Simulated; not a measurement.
**Magnetic state of FeCO3 (Siderite) from several starts**

Wanted: the moments of FeCO3 (Siderite) and the energy of each order that was tried.

Program: an electronic-structure code. Level of theory: PBE with U = 4.5 eV on Fe d; plane-wave spin-polarised DFT, collinear, PAW, self-consistent single point; PAW set soft_1. Results are calculated unless marked as measured.

Most raw output is cut from this account.

In doubt: warnings of the run leave room for a lower electronic state (step 2), so energies may not be the lowest and differences between runs may mislead.

## 1. The starting structure

Symmetry: R-3c, No. 167, trigonal system. The conventional cell has a = 4.689 Å, b = 4.689 Å, c = 15.373 Å, α = 90.00°, β = 90.00°, γ = 120.00°. Nearest to Fe lie 6 O at 2.14 Å. Nearest to C lie 3 O at 1.29 Å. Nearest to O lie 1 C at 1.29 Å and 2 Fe at 2.14 Å. Farther neighbours and most contacts between anions are not listed.

## 2. Start 1: ferro ++

The density is converged from the given moments; the state reached depends on that start.

All moments start parallel, the simplest order.

Input file input.yaml:

```yaml
crystal:
  lattice:
    - [2.34435, 1.3535111036, 5.1243333333]
    - [-2.34435, 1.3535111036, 5.1243333333]
    - [0.0, -2.7070222071, 5.1243333333]
  atoms:
    - { symbol: Fe, position: [0.0, 0.0, 0.0], spin: 4.0 }
    - { symbol: Fe, position: [0.5, 0.5, 0.5], spin: 4.0 }
    - { symbol: C, position: [0.25, 0.25, 0.25] }
    - { symbol: C, position: [0.75, 0.75, 0.75] }
    - { symbol: O, position: [0.5243, 0.9757, 0.25] }
    - { symbol: O, position: [0.25, 0.5243, 0.9757] }
    - { symbol: O, position: [0.9757, 0.25, 0.5243] }
    - { symbol: O, position: [0.4757, 0.0243, 0.75] }
    - { symbol: O, position: [0.75, 0.4757, 0.0243] }
    - { symbol: O, position: [0.0243, 0.75, 0.4757] }
magnetization:
  spin_polarized: true
kpoints:
  mp_grid: { grid: [6, 6, 6] }
hamiltonian:
  xc: pbe
  hubbard:
    sites: [{ species: Fe, l: d, u_eff: 4.5 }]
    projectors: ortho-atomic
  pseudopotentials: { kind: paw, paw: { folder: soft_1 } }
scf:
  occupations: { method: fermi_dirac, width: 0.05 }
checkpoint:
  write: ground.run
  compress: false
  write_wavefunctions: false
  write_every: 100000
output:
  write_density: true
  write_potential: true
  elf: true
  volumetric_format: npy
```

Launch:

```bash
$ dft run input.yaml --threads 4 --pin off --max-ram 15360MiB --backend cpu --events-out ev --progress --plain --runs-dir out
```

The job ended after 5.1 min (4 threads of Arm Neoverse V2, shared host; peak memory 3 GiB).

Site moment by atom:

| atom | site moment (μB) |
| --- | --- |
| Fe1 | 3.49 |
| Fe2 | 3.49 |
| C3 | 0.01 |
| C4 | 0.01 |
| O5 | 0.04 |
| O6 | 0.04 |
| O7 | 0.04 |
| O8 | 0.04 |
| O9 | 0.04 |
| O10 | 0.04 |

The run ends ferromagnetic, with moments up to 3.49 μB.

Spin density in the ac plane of the conventional cell at fractional y = 0.000, with atoms of Fe and C and O within 0.2 Å of it.

Ten even steps from '0' (0.0 e/Å³) to '9' (5.2 e/Å³), each cell a mean:
```
63000000000004
00000000000000
00000000000000
00000000000000
00000000000000
00000000000000
00000000000000
00000000000000
00000000000000
00000000000000
00000000000000
94000000000006
61000000000015
00000000000000
00000000000000
00000000000000
00000000000000
00000000000000
00000000000000
00000000000000
00000000000000
00000000000000
00000000000000
93000000000017
```
Columns run along a (4.7 Å), rows up along c (15.4 Å), edges of the conventional cell, whose origin can differ from the input's. Atoms in or near the plane, at fractional coordinates: Fe at (0.00, 0.00), Fe at (0.00, 0.50), C at (0.00, 0.25), C at (0.00, 0.75), O at (0.27, 0.25), O at (0.73, 0.75).

Valence density in the ac plane of the conventional cell at fractional y = 0.000, with atoms of Fe and C and O within 0.2 Å of it. It is the smooth field of the valence electrons, not physical close to the nuclei.

Ten steps, logarithmic in the rise over the least value, from '0' (0 e/Å³) to '9' (20 e/Å³), each cell a mean:
```
97322221000258
21246653100011
00135652100000
00001111000000
21100000123222
44210001467654
43210001356544
11000000111111
00012221000000
00146653100000
32235652100123
98411110000269
97310001222258
21100024665211
00000014564200
00000001111000
22223210000011
44577520001234
44566420000134
11111100000001
00000011222000
00000024665210
32100013564223
98410001111269
```
Columns run along a (4.7 Å), rows up along c (15.4 Å), edges of the conventional cell, whose origin can differ from the input's. Atoms in or near the plane, at fractional coordinates: Fe at (0.00, 0.00), Fe at (0.00, 0.50), C at (0.00, 0.25), C at (0.00, 0.75), O at (0.27, 0.25), O at (0.73, 0.75).

ELF in the ac plane of the conventional cell at fractional y = 0.000, with atoms of Fe and C and O within 0.2 Å of it. It is the smooth field of the valence electrons, not physical close to the nuclei.

Ten even steps from '0' (0.02) to '9' (0.82), each cell a mean:
```
74126763000146
11499898200011
00599997200000
00024431000000
43100001367644
24300004986894
35200003897885
32000000245433
00146652000000
01699898200000
21389997200112
96223431001257
75310014664236
11000059989721
00000048999720
00000012443100
44567520000024
28967971000143
37878961000144
32345310000012
00000014665300
00000059989830
21100059999512
86310002442137
```
Columns run along a (4.7 Å), rows up along c (15.4 Å), edges of the conventional cell, whose origin can differ from the input's. Atoms in or near the plane, at fractional coordinates: Fe at (0.00, 0.00), Fe at (0.00, 0.50), C at (0.00, 0.25), C at (0.00, 0.75), O at (0.27, 0.25), O at (0.73, 0.75).

## 3. Start 2: antiferro +−

Now an order with opposed moments, at the same cutoff and smearing.

To compare like with like, the orbital state of the lowest run so far is carried over.

Input file input.yaml:

```yaml
crystal:
  lattice:
    - [2.34435, 1.3535111036, 5.1243333333]
    - [-2.34435, 1.3535111036, 5.1243333333]
    - [0.0, -2.7070222071, 5.1243333333]
  atoms:
    - { symbol: Fe, position: [0.0, 0.0, 0.0], spin: 4.0 }
    - { symbol: Fe, position: [0.5, 0.5, 0.5], spin: -4.0 }
    - { symbol: C, position: [0.25, 0.25, 0.25] }
    - { symbol: C, position: [0.75, 0.75, 0.75] }
    - { symbol: O, position: [0.5243, 0.9757, 0.25] }
    - { symbol: O, position: [0.25, 0.5243, 0.9757] }
    - { symbol: O, position: [0.9757, 0.25, 0.5243] }
    - { symbol: O, position: [0.4757, 0.0243, 0.75] }
    - { symbol: O, position: [0.75, 0.4757, 0.0243] }
    - { symbol: O, position: [0.0243, 0.75, 0.4757] }
magnetization:
  spin_polarized: true
kpoints:
  mp_grid: { grid: [6, 6, 6] }
hamiltonian:
  xc: pbe
  hubbard:
    occupation_matrices:
      a0_more:
        matrix:
          - [0.998, 0.0, -0.0001, 0.0, 0.0001]
          - [0.0, 0.9953, 0.0003, -0.0021, -0.0005]
          - [-0.0001, 0.0003, 0.9956, -0.0003, 0.0024]
          - [0.0, -0.0021, -0.0003, 0.9963, 0.0]
          - [0.0001, -0.0005, 0.0024, 0.0, 0.9957]
      a0_less:
        matrix:
          - [0.0271, 0.0036, -0.0014, -0.0024, 0.006]
          - [0.0036, 0.3146, 0.0878, -0.2249, 0.2924]
          - [-0.0014, 0.0878, 0.1077, -0.1124, 0.0879]
          - [-0.0024, -0.2249, -0.1124, 0.316, -0.3481]
          - [0.006, 0.2924, 0.0879, -0.3481, 0.4705]
      a1_more:
        matrix:
          - [0.998, 0.0, 0.0001, 0.0, 0.0001]
          - [0.0, 0.9957, 0.0, 0.0022, -0.0002]
          - [0.0001, 0.0, 0.9951, -0.0006, -0.0023]
          - [0.0, 0.0022, -0.0006, 0.9958, -0.0002]
          - [0.0001, -0.0002, -0.0023, -0.0002, 0.9962]
      a1_less:
        matrix:
          - [0.0271, 0.0006, 0.0038, 0.0063, 0.0009]
          - [0.0006, 0.2355, 0.1335, 0.2974, -0.0705]
          - [0.0038, 0.1335, 0.1869, 0.2505, -0.0153]
          - [0.0063, 0.2974, 0.2505, 0.7333, -0.1071]
          - [0.0009, -0.0705, -0.0153, -0.1071, 0.0531]
    sites:
      - { site: 0, l: d, u_eff: 4.5, starting_ns: [{ spin: up, occupation_matrix: a0_more }, { spin: down, occupation_matrix: a0_less }] }
      - { site: 1, l: d, u_eff: 4.5, starting_ns: [{ spin: up, occupation_matrix: a1_less }, { spin: down, occupation_matrix: a1_more }] }
    projectors: ortho-atomic
  pseudopotentials: { kind: paw, paw: { folder: soft_1 } }
scf:
  occupations: { method: fermi_dirac, width: 0.05 }
  lower_state_search: "off"
checkpoint:
  write: ground.run
  compress: false
  write_wavefunctions: false
  write_every: 100000
```

Run time: 25 s. Hardware: 4 threads; peak memory 1.1 GiB; 97 s of CPU time.

Site moment by atom:

| atom | site moment (μB) |
| --- | --- |
| Fe1 | 3.48 |
| Fe2 | -3.48 |
| C3 | 0.00 |
| C4 | 0.00 |
| O5 | 0.00 |
| O6 | 0.00 |
| O7 | 0.00 |
| O8 | 0.00 |
| O9 | 0.00 |
| O10 | 0.00 |

The run ends antiferromagnetic, with moments up to 3.48 μB, 1.67 meV an atom below the first run in free energy.

## 4. Run 3 (ferro ++)

The same order again, its shells started from the orbital state of the lowest run.

Input file input.yaml:

```yaml
crystal:
  lattice:
    - [2.34435, 1.3535111036, 5.1243333333]
    - [-2.34435, 1.3535111036, 5.1243333333]
    - [0.0, -2.7070222071, 5.1243333333]
  atoms:
    - { symbol: Fe, position: [0.0, 0.0, 0.0], spin: 4.0 }
    - { symbol: Fe, position: [0.5, 0.5, 0.5], spin: 4.0 }
    - { symbol: C, position: [0.25, 0.25, 0.25] }
    - { symbol: C, position: [0.75, 0.75, 0.75] }
    - { symbol: O, position: [0.5243, 0.9757, 0.25] }
    - { symbol: O, position: [0.25, 0.5243, 0.9757] }
    - { symbol: O, position: [0.9757, 0.25, 0.5243] }
    - { symbol: O, position: [0.4757, 0.0243, 0.75] }
    - { symbol: O, position: [0.75, 0.4757, 0.0243] }
    - { symbol: O, position: [0.0243, 0.75, 0.4757] }
magnetization:
  spin_polarized: true
kpoints:
  mp_grid: { grid: [6, 6, 6] }
hamiltonian:
  xc: pbe
  hubbard:
    occupation_matrices:
      a0_more:
        matrix:
          - [0.998, 0.0, -0.0001, 0.0, 0.0001]
          - [0.0, 0.9952, 0.0003, -0.0022, -0.0005]
          - [-0.0001, 0.0003, 0.9955, -0.0001, 0.0025]
          - [0.0, -0.0022, -0.0001, 0.9959, 0.0001]
          - [0.0001, -0.0005, 0.0025, 0.0001, 0.9954]
      a0_less:
        matrix:
          - [0.028, 0.0045, -0.0015, -0.0025, 0.0062]
          - [0.0045, 0.3198, 0.0867, -0.2254, 0.2948]
          - [-0.0015, 0.0867, 0.1075, -0.1112, 0.0871]
          - [-0.0025, -0.2254, -0.1112, 0.312, -0.3454]
          - [0.0062, 0.2948, 0.0871, -0.3454, 0.4743]
      a1_more:
        matrix:
          - [0.998, -0.0001, 0.0001, 0.0001, 0.0001]
          - [-0.0001, 0.9957, 0.0001, 0.0022, -0.0001]
          - [0.0001, 0.0001, 0.995, -0.0005, -0.0025]
          - [0.0001, 0.0022, -0.0005, 0.9954, -0.0002]
          - [0.0001, -0.0001, -0.0025, -0.0002, 0.9959]
      a1_less:
        matrix:
          - [0.028, 0.0009, 0.0046, 0.0066, 0.0009]
          - [0.0009, 0.2356, 0.1353, 0.2975, -0.0695]
          - [0.0046, 0.1353, 0.1916, 0.2532, -0.015]
          - [0.0066, 0.2975, 0.2532, 0.7328, -0.1024]
          - [0.0009, -0.0695, -0.015, -0.1024, 0.0534]
    sites:
      - { site: 0, l: d, u_eff: 4.5, starting_ns: [{ spin: up, occupation_matrix: a0_more }, { spin: down, occupation_matrix: a0_less }] }
      - { site: 1, l: d, u_eff: 4.5, starting_ns: [{ spin: up, occupation_matrix: a1_more }, { spin: down, occupation_matrix: a1_less }] }
    projectors: ortho-atomic
  pseudopotentials: { kind: paw, paw: { folder: soft_1 } }
scf:
  occupations: { method: fermi_dirac, width: 0.05 }
  lower_state_search: "off"
checkpoint:
  write: ground.run
  compress: false
  write_wavefunctions: false
  write_every: 100000
```

Elapsed: 23 s, on 4 threads; peak memory 1.1 GiB; 88 s of CPU time.

Site moment by atom:

| atom | site moment (μB) |
| --- | --- |
| Fe1 | 3.49 |
| Fe2 | 3.49 |
| C3 | 0.01 |
| C4 | 0.01 |
| O5 | 0.04 |
| O6 | 0.04 |
| O7 | 0.04 |
| O8 | 0.04 |
| O9 | 0.04 |
| O10 | 0.04 |

The run ends ferromagnetic, with moments up to 3.49 μB.

It ends on the same state as the earlier run of this order.

## 5. Energies of the orders

Lowest of the starts tried; no proof of the ground state. Ranking, by row:

| typed order | final state | order kept | energy over the lowest (meV an atom) | energy (meV a magnetic atom) | largest moment (μB) | net moment (μB a cell) | atoms |
| --- | --- | --- | --- | --- | --- | --- | --- |
| antiferro +- | antiferromagnetic | yes | 0 | 0 | 3.482 | 0 | 10 |
| ferro ++ | ferromagnetic | yes | 1.669 | 8.343 | 3.491 | 8 | 10 |

## 6. Results

```json
{
 "lowest state found": "antiferromagnetic (typed antiferro +−)",
 "largest site moment in that state": "3.48 μB",
 "net moment a cell in that state": "0 μB",
 "next state": "ferromagnetic, 8.34 meV a magnetic atom higher"
}
```

**Reading.** Of the runs that finished, the antiferromagnetic state from the start «antiferro +−» lies lowest, with moments up to 3.48 μB, 8.3 meV a magnetic atom below the next, a ferromagnetic state. The moments on Fe change by no more than 1 % between the orders, so they keep their size.

What this leaves open: Only 2 distinct collinear end states were compared; further patterns, canted and longer-period orders are not in the ranking. The cell is a database entry; whether it is the phase that this substance takes at low temperature was not checked, so the results belong to this structure alone. The program's own search for lower states was off in the run that this rests on.

[Logs and program files are shortened in this print: banners, set-up blocks, solver, clock and traceback lines can be left out without a mark of their own.]

[Logs are printed without paths, hosts, clocks, repeated set-up lines and the standing remarks that a program may print on its own settings, such as how far it seeks lower states.]

[Hosts, paths, dates, database ids (printed as entryN), source tags and the programs' standing remarks are cut or masked in the printed files.]

[Where a cell is said to come from a database of computed structures, the database is the Materials Project.]
